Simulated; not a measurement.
## VAg3O4 (C2/c): the HSE06 gap against the k mesh of the hybrid

Wanted: the cheapest k mesh of the hybrid that holds the HSE06 gap of VAg3O4 (C2/c).

Main program and level: unnamed code; DFT, HSE06, plane waves, PAW.

**1. The structure**

It takes space group C2/c (No. 15, monoclinic). The conventional cell has a = 10.177 Å, b = 4.979 Å, c = 10.215 Å, α = 90.00°, β = 115.69°, γ = 90.00°. Nearest to V lie 4 O at 1.71 to 1.74 Å. Nearest to Ag lie 4 O at 2.17 to 2.51 Å. Nearest to Ag lie 4 O at 2.36 to 2.38 Å. Nearest to O lie 1 V at 1.74 Å and 3 Ag at 2.17 to 2.45 Å. Nearest to O lie 1 V at 1.71 Å and 3 Ag at 2.20 to 2.51 Å. Farther neighbours and most contacts between anions are not listed.

As a file:

```cif
data_structure
_symmetry_space_group_name_H-M 'P 1'
_symmetry_Int_Tables_number 1
_cell_length_a 5.6646
_cell_length_b 5.6646
_cell_length_c 10.2149
_cell_angle_alpha 112.915
_cell_angle_beta 112.915
_cell_angle_gamma 52.138
_cell_volume 233.20
loop_
_atom_site_label
_atom_site_type_symbol
_atom_site_fract_x
_atom_site_fract_y
_atom_site_fract_z
_atom_site_occupancy
V1 V 0.53616 0.46384 0.25000 1
V2 V 0.46384 0.53616 0.75000 1
Ag3 Ag 0.21932 0.30098 0.40231 1
Ag4 Ag 0.69902 0.78068 0.09769 1
Ag5 Ag 0.78068 0.69902 0.59769 1
Ag6 Ag 0.30098 0.21932 0.90231 1
Ag7 Ag 0.00000 0.00000 0.00000 1
Ag8 Ag 0.00000 0.00000 0.50000 1
O9 O 0.85462 0.38242 0.21073 1
O10 O 0.61758 0.14538 0.28927 1
O11 O 0.14538 0.61758 0.78927 1
O12 O 0.38242 0.85462 0.71073 1
O13 O 0.24073 0.57213 0.10270 1
O14 O 0.42787 0.75927 0.39730 1
O15 O 0.75927 0.42787 0.89730 1
O16 O 0.57213 0.24073 0.60270 1
```

The cell and positions come from the Crystallography Open Database and are kept as given unless a step says otherwise. The default PAW set here is soft_2. Its files were made with PBE.

**2. k mesh of the hybrid: 2×2×2**

The input, input.yaml:

```yaml
crystal:
  lattice:
    - [5.08835, -2.48935, 0.0]
    - [5.08835, 2.48935, 0.0]
    - [-4.4278563185, 0.0, 9.2053392351]
  atoms:
    - { symbol: V, position: [0.53616, 0.46384, 0.25] }
    - { symbol: V, position: [0.46384, 0.53616, 0.75] }
    - { symbol: Ag, position: [0.21932, 0.30098, 0.40231] }
    - { symbol: Ag, position: [0.69902, 0.78068, 0.09769] }
    - { symbol: Ag, position: [0.78068, 0.69902, 0.59769] }
    - { symbol: Ag, position: [0.30098, 0.21932, 0.90231] }
    - { symbol: Ag, position: [0.0, 0.0, 0.0] }
    - { symbol: Ag, position: [0.0, 0.0, 0.5] }
    - { symbol: O, position: [0.85462, 0.38242, 0.21073] }
    - { symbol: O, position: [0.61758, 0.14538, 0.28927] }
    - { symbol: O, position: [0.14538, 0.61758, 0.78927] }
    - { symbol: O, position: [0.38242, 0.85462, 0.71073] }
    - { symbol: O, position: [0.24073, 0.57213, 0.1027] }
    - { symbol: O, position: [0.42787, 0.75927, 0.3973] }
    - { symbol: O, position: [0.75927, 0.42787, 0.8973] }
    - { symbol: O, position: [0.57213, 0.24073, 0.6027] }
kpoints:
  mp_grid: { grid: [2, 2, 2] }
  band_path:
    path:
      - [0.0, 0.0, 0.0]
      - [-0.32367949, 0.32367949, 0.0]
      - [-0.67632051, -0.32367949, 0.0]
      - [-0.5, -0.5, 0.0]
      - [-0.5, -0.5, 0.5]
      - [-0.70813895, -0.29186105, 0.5]
      - [-0.29186105, 0.29186105, 0.5]
      - [0.0, 0.0, 0.5]
      - [-0.291311541, 0.291311541, 0.0]
      - [-0.097103847, 0.097103847, 0.0]
      - [-0.161839745, 0.161839745, 0.0]
    npoints: 1
hamiltonian:
  xc: hse06
scf:
  occupations: { method: fixed }
  n_extra_bands: 9
output:
  eigenvalues: true
```

Command:

```sh
> dft run input.yaml --threads 24 --pin off --max-ram 82944MiB --backend cuda --events-out ev --progress --plain --runs-dir out --devices 1 --max-vram 78GiB
```

Numbers of over 12 decimals in the logs are rounded to 6 here.

What it wrote:

```text
scf.n_extra_bands = 9 over 94 filled bands (N_el = 188.0): the run solves 103 bands
exact exchange: scf.exx.singularity resolves to wigner_seitz, which cuts the screened interaction at the faces of the exchange supercell's Wigner-Seitz cell, so that each pair interacts once, at the shortest of its separations (the periodic images that this leaves out come, for a point-like exchange hole, to about 0.004 eV on a filled level). The cut falls within the interaction's reach, and what an exchange supercel [...]
GPUs: using 1 of 1 available (devices: 1).
Engine: dft, aarch64-unknown-linux-gnu
Pseudopotentials: kind: paw
Pseudopotential: V, paw, valence charge 13, recommended cutoff 420 eV (normal), V.paw
Pseudopotential: Ag, paw, valence charge 19, recommended cutoff 420 eV (normal), Ag.paw
Pseudopotential: O, paw, valence charge 6, recommended cutoff 420 eV (normal), O.paw
Functional definition: HSE06
  parameter a = 0.25
  parameter omega = 0.11/bohr
  exchange = pbe_x - a*pbe_x_sr(omega) + a*exact_x_sr(omega)
  correlation = pbe_c
davidson cushion auto → on  (no smearing: the cushion is to keep the highest requested band from converging to the state above it; pin scf.eigensolver.cushion to override)
[...]
Crystal: 16 atoms, lattice volume = 233.202 Å³
Basis set: ecut = 420 eV, 4553 PW (Γ)
Bands: 103, of which v1, the nominal top of the filled ones, is band 94 counted from 1 (93 counted from 0)
Symmetry: 4 space group operations
Space group: C2/c (ITA 15), of the structure as read, at distance tolerance 6.2e-5 Å
k-points: 6 of 8
Non-local potential: V, projectors of the file, l = 0: 3, l = 1: 2, l = 2: 3, l = 3: 1
Non-local potential: Ag, projectors of the file, l = 0: 3, l = 1: 2, l = 2: 2, l = 3: 1
Non-local potential: O, projectors of the file, l = 0: 2, l = 1: 2, l = 2: 1
PAW form: soft (Blöchl's): semilocal exchange-correlation on the pseudo side does not see the compensation charge
PAW frozen core: V, regenerated for the run's functional, and the local potential with it (the file was generated under x = pbe(κ = 0.804, μ = 0.219515), c = pbe(β = 0.066725))
PAW frozen core: Ag, regenerated for the run's functional, and the local potential with it (the file was generated under x = pbe(κ = 0.804, μ = 0.219515), c = pbe(β = 0.066725))
PAW frozen core: O, regenerated for the run's functional, and the local potential with it (the file was generated under x = pbe(κ = 0.804, μ = 0.219515), c = pbe(β = 0.066725))
PAW one-centre angular grid: V, 590 points (default); XC on 64 Gauss nodes
PAW one-centre angular grid: Ag, 590 points (default); XC on 96 Gauss nodes
PAW one-centre angular grid: O, 110 points (default); XC on 96 Gauss nodes
Initial density: superposition of atomic densities (neutral atoms: chi_scale 0, normalization atom), corrected by the library's trained network
Initial wavefunctions: pseudopotential atomic-orbital guess
[...]
Functional: x = pbe(κ = 0.804, μ = 0.219515), c = pbe(β = 0.066725), warm-up for x = pbe(κ = 0.804, μ = 0.219515) + 0.25 (exact − pbe) at short range (hse, ω = 0.207870 Å⁻¹), c = pbe(β = 0.066725); HSE06 as pw.x's `hse` composes it (authors' and Libxc's form: `xc: wpbeh`)
[...]
hybrid outer 1: dexx = +1.562e-1 eV, tail = 5.65e-4 eV
[...]
SCF 3 converged in 8 iterations: F = -55920.363004 eV  dr2 = 5.17e-8
hybrid outer 2: dexx = +3.175e-5 eV, tail = 3.70e-7 eV, Δε = 7.34e-3 eV (about 2.16e-4 eV left of the loop's levels)
[...]
Fermi energy:    8.856233 eV
--- Per-component energies (eV) ---
  E_band       = -2981.240118
  E_kinetic    = 5249.994231
  E_local      = -21900.649163  (includes V_loc(G=0)·N_el)
  E_nonlocal   = 776.029986
  E_hartree    = 9511.427601
  E_xc         = -1558.229022
  E_vxc        = -1964.002566  (∫ρ·V_xc dr)
  E_exx        = -726.408717  (= α·E_x^exact, valence–valence)
  E_paw        = -26594.544499  (= ΣΔE_a)
  E_vpaw       = -2712.674693  (= ΣTr[D̂ρ^β])
  E_aug_tail   = 0.021555  (compensation charges beyond the density's cutoff)
  E_ewald      = -20673.957281
  E_core_change = -4.047698  (= ΣΔE_core)
  E_smearing   = -0.000000  (= −TS)
  E_closure    = -0.000000  (closes the sum)
  Σ components = -55920.363006   (vs F -55920.363006, Δ=0.00e0)
--- Band table (eV; the first three rows and the last of 6) ---
  k-point 0: bands = ["-85.6276", "-85.6275", "-85.6250", "-85.6250", "-85.4475", "-85.4474", "-60.9197", "-60.9197", "-47.8710", "-47.8708", "-47.8490", "-47.8488", "-47.8450", "-47.8448", "-47.8338", "-47.8332", "-47.8308", "-47.8299", "-47.8254", "-47.8252", "-47.8002", "-47.8002", "-47.6145", "-47.6144", "-47.6134", "-47.6133", "-33.2387", "-33.2384", "-33.1962", "-33.1961", "-33.1686", "-33.1686", "-11.1678", "- [...]
  k-point 1: bands = ["-85.6275", "-85.6275", "-85.6250", "-85.6250", "-85.4475", "-85.4475", "-60.9197", "-60.9197", "-47.8709", "-47.8709", "-47.8489", "-47.8489", "-47.8449", "-47.8449", "-47.8335", "-47.8335", "-47.8304", "-47.8304", "-47.8253", "-47.8253", "-47.8002", "-47.8002", "-47.6145", "-47.6145", "-47.6134", "-47.6134", "-33.2386", "-33.2386", "-33.1962", "-33.1962", "-33.1686", "-33.1686", "-11.0564", "- [...]
  k-point 2: bands = ["-85.6274", "-85.6274", "-85.6251", "-85.6251", "-85.4475", "-85.4474", "-60.9197", "-60.9197", "-47.8725", "-47.8710", "-47.8484", "-47.8465", "-47.8449", "-47.8446", "-47.8367", "-47.8321", "-47.8301", "-47.8267", "-47.8234", "-47.8226", "-47.8078", "-47.8004", "-47.6145", "-47.6145", "-47.6136", "-47.6131", "-33.2385", "-33.2383", "-33.1961", "-33.1961", "-33.1688", "-33.1687", "-10.9645", "- [...]
  k-point 5: bands = ["-85.6275", "-85.6275", "-85.6250", "-85.6250", "-85.4474", "-85.4474", "-60.9197", "-60.9197", "-47.8722", "-47.8722", "-47.8468", "-47.8468", "-47.8449", "-47.8449", "-47.8315", "-47.8315", "-47.8260", "-47.8260", "-47.8246", "-47.8246", "-47.8082", "-47.8082", "-47.6144", "-47.6144", "-47.6132", "-47.6132", "-33.2387", "-33.2387", "-33.1962", "-33.1962", "-33.1690", "-33.1690", "-10.9665", "- [...]
```

The job ended after 11 s (1 × NVIDIA GB200 (shared by 2 runs) with 24 threads of Arm Neoverse V2, shared host; peak memory 1.5 GiB; 76 s of CPU time).

Numbers from this step:

```yaml
gap: 2.065 eV
valence_top_at: k = (-0.291, 0.291, 0.000)
conduction_bottom_at: Γ
least_direct_gap: 2.465 eV
exact_exchange_fraction: 0.25
```

The gap is indirect, with the least direct gap 0.40 eV higher.

**3. k mesh of the hybrid: 4×4×2**

input.yaml: that of step 2 with these lines changed.

```diff
@@ -23,3 +23,3 @@
 kpoints:
-  mp_grid: { grid: [2, 2, 2] }
+  mp_grid: { grid: [4, 4, 2] }
   band_path:
```

What it wrote:

```text
[...]
GPUs: using 1 of 1 available (devices: 1).
[...]
Crystal: 16 atoms, lattice volume = 233.202 Å³
Basis set: ecut = 420 eV, 4553 PW (Γ)
Bands: 103, of which v1, the nominal top of the filled ones, is band 94 counted from 1 (93 counted from 0)
[... 1 set-up line as in the run before ...]
[...]
k-points: 14 of 32
[...]
SCF iter   6: F=-55905.654876 eV  HF=-55905.654859 eV  |F-HF|=1.66e-5  |Δ(HF+E_count)|=   4.75e-5  Δρ=1.08e-4  dr2=9.43e-6  ethr=7.30e-8  ⟨swp⟩=3.0  Hψ=3804  notcnv=0
SCF 1 stopped early in 6 iterations: F = -55905.654876 eV  dr2 = 9.43e-6
[...]
hybrid outer 1: dexx = +1.550e-1 eV, tail = 5.65e-4 eV
[...]
SCF 3 converged in 8 iterations: F = -55920.386184 eV  dr2 = 5.08e-8
[...]
Fermi energy:    8.945283 eV
[...]
--- Band table (eV; the first three rows and the last of 14) ---
[...]
```

Elapsed: 21 s, on 1 × NVIDIA GB200 (shared by 2 runs) with 24 threads; peak memory 2.1 GiB; 4 min of CPU time.

Numbers from this step:

```yaml
gap: 2.065 eV
valence_top_at: k = (-0.291, 0.291, 0.000)
conduction_bottom_at: Γ
least_direct_gap: 2.471 eV
```

The gap is 2.065 eV, as in the run before at this level.

**4. The series**

Differences are against the last row; a negative gap means that bands overlap, and a run with a band path holds that path's time. Times are wall times on 1 × NVIDIA GB200 (shared by 2 runs) with 24 threads of Arm Neoverse V2, shared host, good to a factor of about two.

```tsv
k mesh of the hybrid	gap (eV)	direct gap (eV)	gap error (eV)	energy error (meV/atom)	irreducible k	time
2×2×2	2.065	2.465	−0.0003	+1.4	6	11 s
4×4×2	2.065	2.471	+0.000	+0.0	14	21 s
```

**5. Summary of results**

```yaml
2x2x2: 2.065 eV
4x4x2: 2.065 eV
```

What this shows: The gap holds to 0.02 eV from 2×2×2 on, the cheapest setting tried. At 2×2×2 the gap is off by −0.0003 eV and the energy by +1 meV/atom. The gap is read over the mesh and added points near the edges, so meshes differ mainly through the density and, for a hybrid, the exchange operator. The runs have no spin polarisation. For a closed low-spin shell that is the natural state; where a d or f shell is open it is a constraint, and the gap is then not the crystal's own.

[Paths, hosts, dates, memory and timing lines, banners, echoed tables and standing remarks are left out of the program output.]

[Logs are printed without paths, hosts, clocks, repeated set-up lines and the standing remarks that a program may print on its own settings, such as how far it seeks lower states.]

[Runs of the session that timed out or met a known fault of the program may be left out.]

[Cells called generated may have been cut or substituted from an entry of the Crystallography Open Database or the Materials Project.]

[Hosts, paths, dates, database ids (printed as entryN), source tags and the programs' standing remarks are cut or masked in the printed files.]
